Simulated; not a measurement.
## B_i (void) (−1) in a 54-atom cell of SiC (F-43m)

Wanted: the geometry of B_i (void) at charge −1 in SiC (F-43m), and the states that it brings. We take a cell of 54 host atoms with 1 B put in.

Main program and level: unnamed code; plane-wave PAW DFT, r2SCAN; relaxation and single points of a defect supercell at fixed charge in a uniform background.

### Step 1. The structure

The cell holds 55 atoms: 27 Si, 27 C and 1 B. Its edges and angles: a = 9.242 Å, b = 9.242 Å, c = 9.242 Å, α = 60.0°, β = 60.0°, γ = 60.0°. It derives from SiC (space group F-43m). Nearest the centre at fractional (0.250, 0.250, 0.917): B55 at 0.00 Å, Si25 at 1.89 Å, Si7 at 1.89 Å, Si19 at 1.89 Å, Si29 at 1.89 Å, C20 at 2.18 Å, C8 at 2.18 Å, C2 at 2.18 Å. The cell carries charge −1.

Known beforehand: the electronic dielectric constant, 7.06, and the static one, 10.43, computed on the host (DFPT, PBEsol, on the r2SCAN cell), and a cell off the functional's own equilibrium shifts the ionic part.

The cell's shortest repeat is 9.2 Å.

### Step 2. Geometry, r2SCAN

Each atom starts 0.05 Å or so off its site in a random direction: a symmetric start keeps its symmetry, and would miss off-centre moves and Jahn–Teller distortions. Forces are taken on a 2×2×2 shifted mesh. The cell holds 1 electron more than the neutral one, with a uniform background that keeps it neutral on the whole.

Contents of qm1.relax/input.yaml:

```yaml
crystal:
  lattice:
    - [0.0, 6.53488873, 6.53488873]
    - [6.53488873, 0.0, 6.53488873]
    - [6.53488873, 6.53488873, 0.0]
  atoms:
    - { symbol: Si, position: [0.0, 0.0, 0.0] }
    - { symbol: C, position: [0.08333333, 0.08333333, 0.08333333] }
    - { symbol: Si, position: [0.0, 0.0, 0.33333333] }
    - { symbol: C, position: [0.08333333, 0.08333333, 0.41666667] }
    - { symbol: Si, position: [0.0, 0.0, 0.66666667] }
    - { symbol: C, position: [0.08333333, 0.08333333, 0.75] }
    - { symbol: Si, position: [0.0, 0.33333333, 0.0] }
    - { symbol: C, position: [0.08333333, 0.41666667, 0.08333333] }
    - { symbol: Si, position: [0.0, 0.33333333, 0.33333333] }
    - { symbol: C, position: [0.08333333, 0.41666667, 0.41666667] }
    - { symbol: Si, position: [0.0, 0.33333333, 0.66666667] }
    - { symbol: C, position: [0.08333333, 0.41666667, 0.75] }
    - { symbol: Si, position: [0.0, 0.66666667, 0.0] }
    - { symbol: C, position: [0.08333333, 0.75, 0.08333333] }
    - { symbol: Si, position: [0.0, 0.66666667, 0.33333333] }
    - { symbol: C, position: [0.08333333, 0.75, 0.41666667] }
    - { symbol: Si, position: [0.0, 0.66666667, 0.66666667] }
    - { symbol: C, position: [0.08333333, 0.75, 0.75] }
    - { symbol: Si, position: [0.33333333, 0.0, 0.0] }
    - { symbol: C, position: [0.41666667, 0.08333333, 0.08333333] }
    - { symbol: Si, position: [0.33333333, 0.0, 0.33333333] }
    - { symbol: C, position: [0.41666667, 0.08333333, 0.41666667] }
    - { symbol: Si, position: [0.33333333, 0.0, 0.66666667] }
    - { symbol: C, position: [0.41666667, 0.08333333, 0.75] }
    - { symbol: Si, position: [0.33333333, 0.33333333, 0.0] }
    - { symbol: C, position: [0.41666667, 0.41666667, 0.08333333] }
    - { symbol: Si, position: [0.33333333, 0.33333333, 0.33333333] }
    - { symbol: C, position: [0.41666667, 0.41666667, 0.41666667] }
    - { symbol: Si, position: [0.33333333, 0.33333333, 0.66666667] }
    - { symbol: C, position: [0.41666667, 0.41666667, 0.75] }
    - { symbol: Si, position: [0.33333333, 0.66666667, 0.0] }
    - { symbol: C, position: [0.41666667, 0.75, 0.08333333] }
    - { symbol: Si, position: [0.33333333, 0.66666667, 0.33333333] }
    - { symbol: C, position: [0.41666667, 0.75, 0.41666667] }
    - { symbol: Si, position: [0.33333333, 0.66666667, 0.66666667] }
    - { symbol: C, position: [0.41666667, 0.75, 0.75] }
    - { symbol: Si, position: [0.66666667, 0.0, 0.0] }
    - { symbol: C, position: [0.75, 0.08333333, 0.08333333] }
    - { symbol: Si, position: [0.66666667, 0.0, 0.33333333] }
    - { symbol: C, position: [0.75, 0.08333333, 0.41666667] }
    - { symbol: Si, position: [0.66666667, 0.0, 0.66666667] }
    - { symbol: C, position: [0.75, 0.08333333, 0.75] }
    - { symbol: Si, position: [0.66666667, 0.33333333, 0.0] }
    - { symbol: C, position: [0.75, 0.41666667, 0.08333333] }
    - { symbol: Si, position: [0.66666667, 0.33333333, 0.33333333] }
    - { symbol: C, position: [0.75, 0.41666667, 0.41666667] }
    - { symbol: Si, position: [0.66666667, 0.33333333, 0.66666667] }
    - { symbol: C, position: [0.75, 0.41666667, 0.75] }
    - { symbol: Si, position: [0.66666667, 0.66666667, 0.0] }
    - { symbol: C, position: [0.75, 0.75, 0.08333333] }
    - { symbol: Si, position: [0.66666667, 0.66666667, 0.33333333] }
    - { symbol: C, position: [0.75, 0.75, 0.41666667] }
    - { symbol: Si, position: [0.66666667, 0.66666667, 0.66666667] }
    - { symbol: C, position: [0.75, 0.75, 0.75] }
    - { symbol: B, position: [0.25, 0.25, 0.916667] }
  host:
    repeats: [3, 3, 3]
    atoms:
      - { symbol: Si, position: [0.0, 0.0, 0.0] }
      - { symbol: C, position: [0.25, 0.25, 0.25] }
total_charge: -1
basis:
  ecutwfc: 500
  xc_grid: 2
hamiltonian:
  xc: r2scan
  pseudopotentials: { kind: paw, paw: { folder: soft_1 } }
kpoints:
  mp_grid: { grid: [2, 2, 2], shift: [0.5, 0.5, 0.5] }
scf:
  occupations: { method: fixed }
  max_iter: 60
output:
  forces: true
  charged_corrections:
    epsilon: 7.06
    static_epsilon: 10.43
    defect_position: [0.25, 0.25, 0.916667]
relax:
  f_tol: 0.02
  max_steps: 80
  random_displacement: { amplitude: 0.05, seed: 3422 }
checkpoint:
  write: "../qm1.relax.run"
  compress: false
  write_wavefunctions: true
  write_every: 100000
```

Launch:

```sh
> dft run input.yaml --threads 4 --pin off --max-ram 7536MiB --backend cpu --events-out ev --progress --plain --runs-dir out
```

Numbers of over 12 decimals in the logs are rounded to 6 here.

Log:

```text
[... repeated set-up lines and file paths are left out, and long positions are rounded to six places ...]
Engine: dft, aarch64-unknown-linux-gnu
Pseudopotentials: kind: paw
Pseudopotential: Si, paw, valence charge 4, recommended cutoff 500 eV (meta_gga), soft_1/Si.paw
Pseudopotential: C, paw, valence charge 4, recommended cutoff 500 eV (meta_gga), soft_1/C.paw
Pseudopotential: B, paw, valence charge 3, recommended cutoff 500 eV (meta_gga), soft_1/B.paw
Functional definition: r2SCAN
  parameter k0 = 0.174
  parameter k1 = 0.065
  parameter a1 = 4.9479
  exchange = r2scan_x(k0 = k0, k1 = k1, a1 = a1)
  correlation = r2scan_c
Crystal: 55 atoms, lattice volume = 558.142 Å³
Basis set: ecut = 500 eV, 14163 PW (Γ), exchange–correlation on 144×144×144 points (8 copies of the dense FFT grid, shifted against one another)
Bands: 165, of which v1, the nominal top of the filled ones, is band 110 counted from 1 (109 counted from 0)
Symmetry: 1 space group operations
k-points: 4 of 8 (time reversal used)
Non-local potential: Si, projectors of the file, l = 0: 2, l = 1: 2, l = 2: 1
Non-local potential: C, projectors of the file, l = 0: 2, l = 1: 2, l = 2: 1
Non-local potential: B, projectors of the file, l = 0: 2, l = 1: 2, l = 2: 1
PAW form: soft (Blöchl's): semilocal exchange-correlation on the pseudo side does not see the compensation charge
PAW frozen core: Si, regenerated for the run's functional (the file was generated under x = pbe(κ = 0.804, μ = 0.219515), c = pbe(β = 0.066725))
PAW frozen core: C, regenerated for the run's functional (the file was generated under x = pbe(κ = 0.804, μ = 0.219515), c = pbe(β = 0.066725))
PAW frozen core: B, regenerated for the run's functional (the file was generated under x = pbe(κ = 0.804, μ = 0.219515), c = pbe(β = 0.066725))
PAW one-centre angular grid: Si, 302 points (default); XC on 160 Gauss nodes
PAW one-centre angular grid: C, 302 points (default); XC on 219 of its mesh's 2255 points in the sphere
PAW one-centre angular grid: B, 302 points (default); XC on 223 of its mesh's 2233 points in the sphere
Initial density: superposition of atomic densities (chi_scale 0.1, normalization cell, long waves kept (reshape's long-wave potential 0.03 eV rms))
Initial wavefunctions: pseudopotential atomic-orbital guess
Functional: x = r2scan, c = r2scan; τ floored in thin density (d = 2e-4 eV/Å³)
SCF iter   1: F=—  HF=-24226.197303 eV  |F-HF|=—  |Δ(HF+E_count)|=         —  Δρ=1.30e-1  dr2=1.21e2  dr2_τ=1.38e1  ethr=3.10e-3  ⟨swp⟩=4.0  Hψ=2312  notcnv=0  defer=212
preconditioner: auto → Resta (q_TF=auto, 2.336 Å⁻¹)  ε∞=4.0  [insulator: Δε(μ)=0.059 eV  Ē_g=13.506 eV  n_scr=112 (ndim 8)  ℏωp=23.3 eV  f_vac=0.000  ε∞_Penn≈4.0]
SCF iter   2: F=—  HF=-24197.858334 eV  |F-HF|=—  |Δ(HF+E_count)|=    2.83e1  Δρ=4.84e-2  dr2=1.26e1  dr2_τ=1.35e0  ethr=3.10e-3  ⟨swp⟩=4.2  Hψ=1271  notcnv=0  defer=207
SCF iter   3: F=—  HF=-24198.542172 eV  |F-HF|=—  |Δ(HF+E_count)|=   6.84e-1  Δρ=2.06e-2  dr2=2.16e0  dr2_τ=1.00e-1  ethr=3.10e-3  ⟨swp⟩=3.2  Hψ=899  notcnv=0  defer=209
SCF iter   4: F=—  HF=-24198.701893 eV  |F-HF|=—  |Δ(HF+E_count)|=   1.60e-1  Δρ=7.42e-3  dr2=4.10e-1  dr2_τ=2.68e-2  ethr=9.80e-4  ⟨swp⟩=3.0  Hψ=719  notcnv=0  defer=212
SCF iter   5: F=—  HF=-24198.705302 eV  |F-HF|=—  |Δ(HF+E_count)|=   3.41e-3  Δρ=1.46e-3  dr2=1.55e-2  dr2_τ=1.51e-3  ethr=1.86e-4  ⟨swp⟩=3.2  Hψ=739  notcnv=0  defer=212
SCF iter   6: F=—  HF=-24198.705883 eV  |F-HF|=—  |Δ(HF+E_count)|=   5.81e-4  Δρ=6.21e-4  dr2=1.77e-3  dr2_τ=1.24e-4  ethr=7.03e-6  ⟨swp⟩=3.0  Hψ=896  notcnv=0  defer=212
SCF iter   7: F=—  HF=-24198.706149 eV  |F-HF|=—  |Δ(HF+E_count)|=   2.66e-4  Δρ=1.47e-4  dr2=2.16e-4  dr2_τ=9.31e-6  ethr=8.03e-7  ⟨swp⟩=2.0  Hψ=1081  notcnv=0  defer=212
SCF iter   8: F=—  HF=-24198.706153 eV  |F-HF|=—  |Δ(HF+E_count)|=   4.33e-6  Δρ=4.09e-5  dr2=1.74e-5  dr2_τ=7.25e-7  ethr=9.80e-8  ⟨swp⟩=2.5  Hψ=838  notcnv=0  defer=212
SCF iter   9: F=-24198.706152 eV  HF=-24198.706153 eV  |F-HF|=3.18e-7  |Δ(HF+E_count)|=   2.38e-7  Δρ=1.14e-5  dr2=8.93e-7  dr2_τ=5.92e-8  ethr=4.55e-9  ⟨swp⟩=5.0  Hψ=2020  notcnv=0
SCF 1 converged in 9 iterations: F = -24198.706152 eV  dr2 = 8.93e-7
  greatest PAW one-centre occupation: 0.702 electrons in one spin orbital (limit 2), on the B atom at site 54 (counted from 0), in its partial waves of l = 0
relax step   1: F+E_penalty+E_count = -24198.70615242 eV  Δ(F+E_penalty+E_count) = +0.000e0 eV  max|allowed force component| = 3.970e0 eV/Å  Δτ_max = 0.0000 Å  (9 SCF iters, dr2 threshold 1.00e-5 eV, accepted)
[... the SCF cycles and remarks between the steps are left out from here to the last step ...]
relax step   2: F+E_penalty+E_count = -24200.78246412 eV  Δ(F+E_penalty+E_count) = -2.076e0 eV  max|allowed force component| = 2.303e0 eV/Å  Δτ_max = 0.0787 Å  (6 SCF iters, dr2 threshold 1.00e-4 eV, accepted)
relax step   3: F+E_penalty+E_count = -24201.97550438 eV  Δ(F+E_penalty+E_count) = -1.193e0 eV  max|allowed force component| = 2.347e0 eV/Å  Δτ_max = 0.1518 Å  (6 SCF iters, dr2 threshold 1.00e-4 eV, accepted)
relax step   4: F+E_penalty+E_count = -24202.51998044 eV  Δ(F+E_penalty+E_count) = -5.445e-1 eV  max|allowed force component| = 1.455e0 eV/Å  Δτ_max = 0.1924 Å  (6 SCF iters, dr2 threshold 1.00e-4 eV, accepted)
relax step   5: F+E_penalty+E_count = -24202.97727146 eV  Δ(F+E_penalty+E_count) = -4.573e-1 eV  max|allowed force component| = 9.834e-1 eV/Å  Δτ_max = 0.2000 Å  (6 SCF iters, dr2 threshold 1.00e-4 eV, accepted)
relax step   6: F+E_penalty+E_count = -24203.13139126 eV  Δ(F+E_penalty+E_count) = -1.541e-1 eV  max|allowed force component| = 1.482e0 eV/Å  Δτ_max = 0.1964 Å  (6 SCF iters, dr2 threshold 1.00e-4 eV, accepted)
relax step   7: F+E_penalty+E_count = -24203.66269778 eV  Δ(F+E_penalty+E_count) = -5.313e-1 eV  max|allowed force component| = 8.319e-1 eV/Å  Δτ_max = 0.2000 Å  (6 SCF iters, dr2 threshold 1.00e-4 eV, accepted)
relax step   8: F+E_penalty+E_count = -24203.71014318 eV  Δ(F+E_penalty+E_count) = -4.745e-2 eV  max|allowed force component| = 1.010e0 eV/Å  Δτ_max = 0.1949 Å  (6 SCF iters, dr2 threshold 1.00e-4 eV, accepted)
relax step   9: F+E_penalty+E_count = -24203.95635152 eV  Δ(F+E_penalty+E_count) = -2.462e-1 eV  max|allowed force component| = 3.892e-1 eV/Å  Δτ_max = 0.1818 Å  (5 SCF iters, dr2 threshold 1.00e-4 eV, accepted)
relax step  10: F+E_penalty+E_count = -24203.99432300 eV  Δ(F+E_penalty+E_count) = -3.797e-2 eV  max|allowed force component| = 3.531e-1 eV/Å  Δτ_max = 0.1168 Å  (5 SCF iters, dr2 threshold 2.25e-5 eV, accepted)
relax step  11: F+E_penalty+E_count = -24204.03090285 eV  Δ(F+E_penalty+E_count) = -3.658e-2 eV  max|allowed force component| = 4.426e-1 eV/Å  Δτ_max = 0.0548 Å  (5 SCF iters, dr2 threshold 1.85e-5 eV, accepted)
relax step  12: F+E_penalty+E_count = -24204.06285734 eV  Δ(F+E_penalty+E_count) = -3.195e-2 eV  max|allowed force component| = 4.876e-1 eV/Å  Δτ_max = 0.1122 Å  (5 SCF iters, dr2 threshold 1.00e-4 eV, accepted)
relax step  13: F+E_penalty+E_count = -24204.08101605 eV  Δ(F+E_penalty+E_count) = -1.816e-2 eV  max|allowed force component| = 1.599e-1 eV/Å  Δτ_max = 0.0571 Å  (4 SCF iters, dr2 threshold 1.00e-4 eV, accepted)
relax step  14: F+E_penalty+E_count = -24204.08428217 eV  Δ(F+E_penalty+E_count) = -3.266e-3 eV  max|allowed force component| = 6.771e-2 eV/Å  Δτ_max = 0.0153 Å  (5 SCF iters, dr2 threshold 2.75e-6 eV, accepted)
relax step  15: F+E_penalty+E_count = -24204.08544079 eV  Δ(F+E_penalty+E_count) = -1.159e-3 eV  max|allowed force component| = 2.483e-2 eV/Å  Δτ_max = 0.0088 Å  (4 SCF iters, dr2 threshold 4.93e-7 eV, accepted)
SCF iter   1: F=—  HF=-24204.085772 eV  |F-HF|=—  |Δ(HF+E_count)|=         —  Δρ=1.44e-4  dr2=1.05e-4  dr2_τ=1.11e-4  ethr=5.07e-7  ⟨swp⟩=5.0  Hψ=1323  notcnv=0  defer=212
SCF iter   2: F=—  HF=-24204.085773 eV  |F-HF|=—  |Δ(HF+E_count)|=   9.10e-7  Δρ=8.09e-5  dr2=2.98e-5  dr2_τ=2.88e-7  ethr=4.80e-8  ⟨swp⟩=2.0  Hψ=932  notcnv=0  defer=210
SCF iter   3: F=—  HF=-24204.085542 eV  |F-HF|=—  |Δ(HF+E_count)|=   2.31e-4  Δρ=1.08e-5  dr2=4.10e-7  dr2_τ=9.96e-8  ethr=1.35e-8  ⟨swp⟩=2.0  Hψ=903  notcnv=0  defer=196
SCF iter   4: F=-24204.085542 eV  HF=-24204.085542 eV  |F-HF|=1.71e-8  |Δ(HF+E_count)|=   1.37e-7  Δρ=3.70e-6  dr2=4.45e-8  dr2_τ=2.72e-9  ethr=4.55e-11  ⟨swp⟩=5.0  Hψ=2312  notcnv=0
SCF 16 converged in 4 iterations: F = -24204.085542 eV  dr2 = 4.45e-8
relax step  16: F+E_penalty+E_count = -24204.08554191 eV  Δ(F+E_penalty+E_count) = -1.011e-4 eV  max|allowed force component| = 5.293e-3 eV/Å  Δτ_max = 0.0027 Å  (4 SCF iters, accepted)
NSCF: frozen V_eff on 4 k-points
the band table was solved once a step of the walk had ended and its energy, with any forces and stress, was formed, with the checks that follow a solve (3878 applications of the Hamiltonian). They found nothing against the state; [...]
iter 1 solved again at ethr=2.02e-11 eV; its pass at ethr=3.10e-3 eV (dr2=4.45e-8 eV) is discarded
SCF iter   1: F=—  HF=-24204.085542 eV  |F-HF|=—  |Δ(HF+E_count)|=         —  Δρ=3.70e-6  dr2=4.45e-8  dr2_τ=2.72e-9  ethr=2.02e-11  ⟨swp⟩=1.0  Hψ=1836  notcnv=0
SCF iter   2: F=-24204.085542 eV  HF=-24204.085542 eV  |F-HF|=9.19e-9  |Δ(HF+E_count)|=   1.39e-8  Δρ=2.15e-6  dr2=1.42e-8  dr2_τ=3.64e-10  ethr=2.02e-11  ⟨swp⟩=3.0  Hψ=1535  notcnv=0
SCF 17 converged in 2 iterations: F = -24204.085542 eV  dr2 = 1.42e-8
NSCF: frozen V_eff on 4 k-points
the band table was solved once a step of the walk had ended and its energy, with any forces and stress, was formed, with the checks that follow a solve (2471 applications of the Hamiltonian). They found nothing against the state; [...]
SCF converged after 2 iterations
Free energy (F): -24204.085542 eV
Harris-Foulkes:  -24204.085542 eV  (|F-HF|=9.19e-9)
Internal energy: -24204.085542 eV  (E = F + TS)
E sigma→0 (E₀):  -24204.085542 eV
Fermi energy:    11.206817 eV
--- Per-component energies (eV) ---
  E_band       = 731.877932
  E_kinetic    = 3694.264609
  E_local      = -2576.618901  (includes V_loc(G=0)·N_el)
  E_nonlocal   = 1200.892957
  E_hartree    = 882.284240
  E_xc         = -2786.253962
  E_vxc        = -3245.501589  (∫ρ·V_xc dr)
  E_paw        = -16818.908274  (= ΣΔE_a)
  E_vpaw       = -257.334445  (= ΣTr[D̂ρ^β])
  E_aug_tail   = 0.000396  (compensation charges beyond the density's cutoff)
  E_vtau       = 151.606408  (kinetic-family band-sum trace: ∫τ·v_τ [+ j·A + Jᵃ·Aᵃ] dr)
  E_ewald      = -7796.995576
  E_core_change = -2.751031  (= ΣΔE_core)
  E_smearing   = -0.000000  (= −TS)
  E_closure    = 0.000000  (closes the sum)
  E_deformation_potential = -18.321688  (in the stress; not in F)
  Σ components = -24204.085542   (vs F -24204.085542, Δ=0.00e0)
--- Forces (eV/Å), atoms counted from 1 ---
  atom   1  Si    -0.00142973     0.00018617    -0.00086628
  atom   2  C     -0.00117582    -0.00129933     0.00094335
  [... 4 atoms left out ...]
  atom   7  Si     0.00528253     0.00161878    -0.00275976
  atom   8  C      0.00264277    -0.00108700     0.00059403
  [... 10 atoms left out ...]
  atom  19  Si    -0.00290683     0.00080395    -0.00162966
  atom  20  C     -0.00138626     0.00093030     0.00113677
  [... 3 atoms left out ...]
  atom  24  C     -0.00088757    -0.00297069    -0.00011535
  atom  25  Si     0.00433081     0.00079502    -0.00206744
  [... 3 atoms left out ...]
  atom  29  Si    -0.00410955     0.00205270     0.00400291
  atom  30  C      0.00008309     0.00057458     0.00171626
  [... 24 atoms left out ...]
  atom  55  B     -0.00454016    -0.00148845    -0.00073925
  max |Σ_I F_I| component: 3.28e-3 eV/Å
--- Charged-cell corrections in eV (Makov–Payne, q = -1.000 e, ε = 10.430) ---
  F (periodic)     = -24204.085542  (uncorrected; the corrections below are reported, never added to it)
  E_corr1          = +0.242156  (monopole, q²α_M/2εL)
  F Makov-Payne    = -24203.843386  (F + E_corr1; no measured alignment; for a localised charge, not one spread in a band: unchecked)
  no potential alignment in this run, which stands beside a crystal: run the host's input off dft write-host-input, and read the two finished runs by dft place-levels (neither reads a slab, a wire or a sheet, whose cell leaves a vacuum)
--- Band table (eV) ---
  k-point 0: bands = ["-6.8026", "-5.7592", "-5.1814", "-4.8948", [... 157 left out ...] "18.2667", "18.4097", "18.4355", "18.5380"]
  k-point 1: bands = ["-6.5181", "-6.0234", "-5.6339", "-5.2600", [... 157 left out ...] "18.1589", "18.1923", "18.2727", "18.3079"]
  [... further k-points left out ...]
--- Relaxed structure (16 steps of the walk, 16 accepted, 0 SCFs on fresh bases) ---
  F+E_penalty+E_count = -24204.08554191 eV   max|allowed force component| = 5.293e-3 eV/Å
  atoms:
    - { symbol: Si, position: [-0.001555, -0.002260, 0.006042] }
    - { symbol: C, position: [0.079542, 0.078836, 0.092364] }
    [... 4 atoms left out ...]
    - { symbol: Si, position: [0.012862, 0.326766, 0.004829] }
    - { symbol: C, position: [0.078877, 0.417872, 0.095559] }
    [... 10 atoms left out ...]
    - { symbol: Si, position: [0.327472, 0.012153, 0.004850] }
    - { symbol: C, position: [0.418602, 0.078146, 0.095566] }
    [... 3 atoms left out ...]
    - { symbol: C, position: [0.415365, 0.086506, 0.755971] }
    - { symbol: Si, position: [0.329564, 0.328821, 0.009298] }
    [... 3 atoms left out ...]
    - { symbol: Si, position: [0.307647, 0.307007, 0.600180] }
    - { symbol: C, position: [0.413978, 0.413270, 0.763321] }
    [... 24 atoms left out ...]
    - { symbol: B, position: [0.300246, 0.299573, 0.811565] }
```

Wall time 5.6 min (4 threads of Arm Neoverse V1, shared host); peak memory 2.8 GiB; 22 min of CPU time.

Relaxation path:

```
step  energy less that of the first step (eV)  largest force component (eV/Å)
   1                                   0.0000                          3.9697
   2                                  -2.0763                          2.3034
   3                                  -3.2694                          2.3470
   4                                  -3.8138                          1.4552
   5                                  -4.2711                          0.9834
   6                                  -4.4252                          1.4821
   7                                  -4.9565                          0.8319
   8                                  -5.0040                          1.0097
   9                                  -5.2502                          0.3892
  10                                  -5.2882                          0.3531
  11                                  -5.3248                          0.4426
  12                                  -5.3567                          0.4875
  13                                  -5.3749                          0.1599
  14                                  -5.3781                          0.0677
  15                                  -5.3793                          0.0248
  16                                  -5.3794                          0.0053
```

The atoms that moved most (Å, from the sites as typed, ahead of the random displacement, the mean shift of all atoms taken out):

```csv
atom,dx,dy,dz,length
Si29,-0.604,-0.604,-0.338,0.919
B55,-0.360,-0.361,0.655,0.830
C28,-0.115,-0.115,0.123,0.204
Si19,0.114,-0.009,0.044,0.122
Si7,-0.009,0.113,0.044,0.122
C20,0.049,0.090,-0.019,0.104
C8,0.090,0.049,-0.019,0.104
C30,0.067,0.067,-0.037,0.102
```

The largest force component ends at 0.0053 eV/Å, within the tolerance of 0.02 eV/Å. The energy fell by 5.38 eV, counted from the randomly displaced start.

Neighbours of B55 at the end:

```
atom  distance (Å)
 C30         1.605
Si29         1.888
 C12         1.909
 C24         1.909
Si25         2.133
 Si7         2.312
Si19         2.312
  C8         2.745
 C20         2.745
```

Among the bonds that opened: Si29–C30 1.89 to 2.85 Å.

Among the atoms that came to bonding distance: C30–B55 1.60 Å (from 2.18); Si11–Si29 2.46 Å (from 3.08); Si23–Si29 2.46 Å (from 3.08).

(Part 1 of 2 ends here.)

[Logs are printed without paths, hosts, clocks, repeated set-up lines and the standing remarks that a program may print on its own settings, such as how far it seeks lower states.]

[Hosts, paths, dates, database ids (printed as entryN), source tags and the programs' standing remarks are cut or masked in the printed files.]

[A defect's name tells the site on which it was built; relaxed atoms can leave that site.]

[For some hosts the program warned that the k-mesh of the response run may be too coarse for force constants and the static dielectric constant; such warnings are not shown here.]
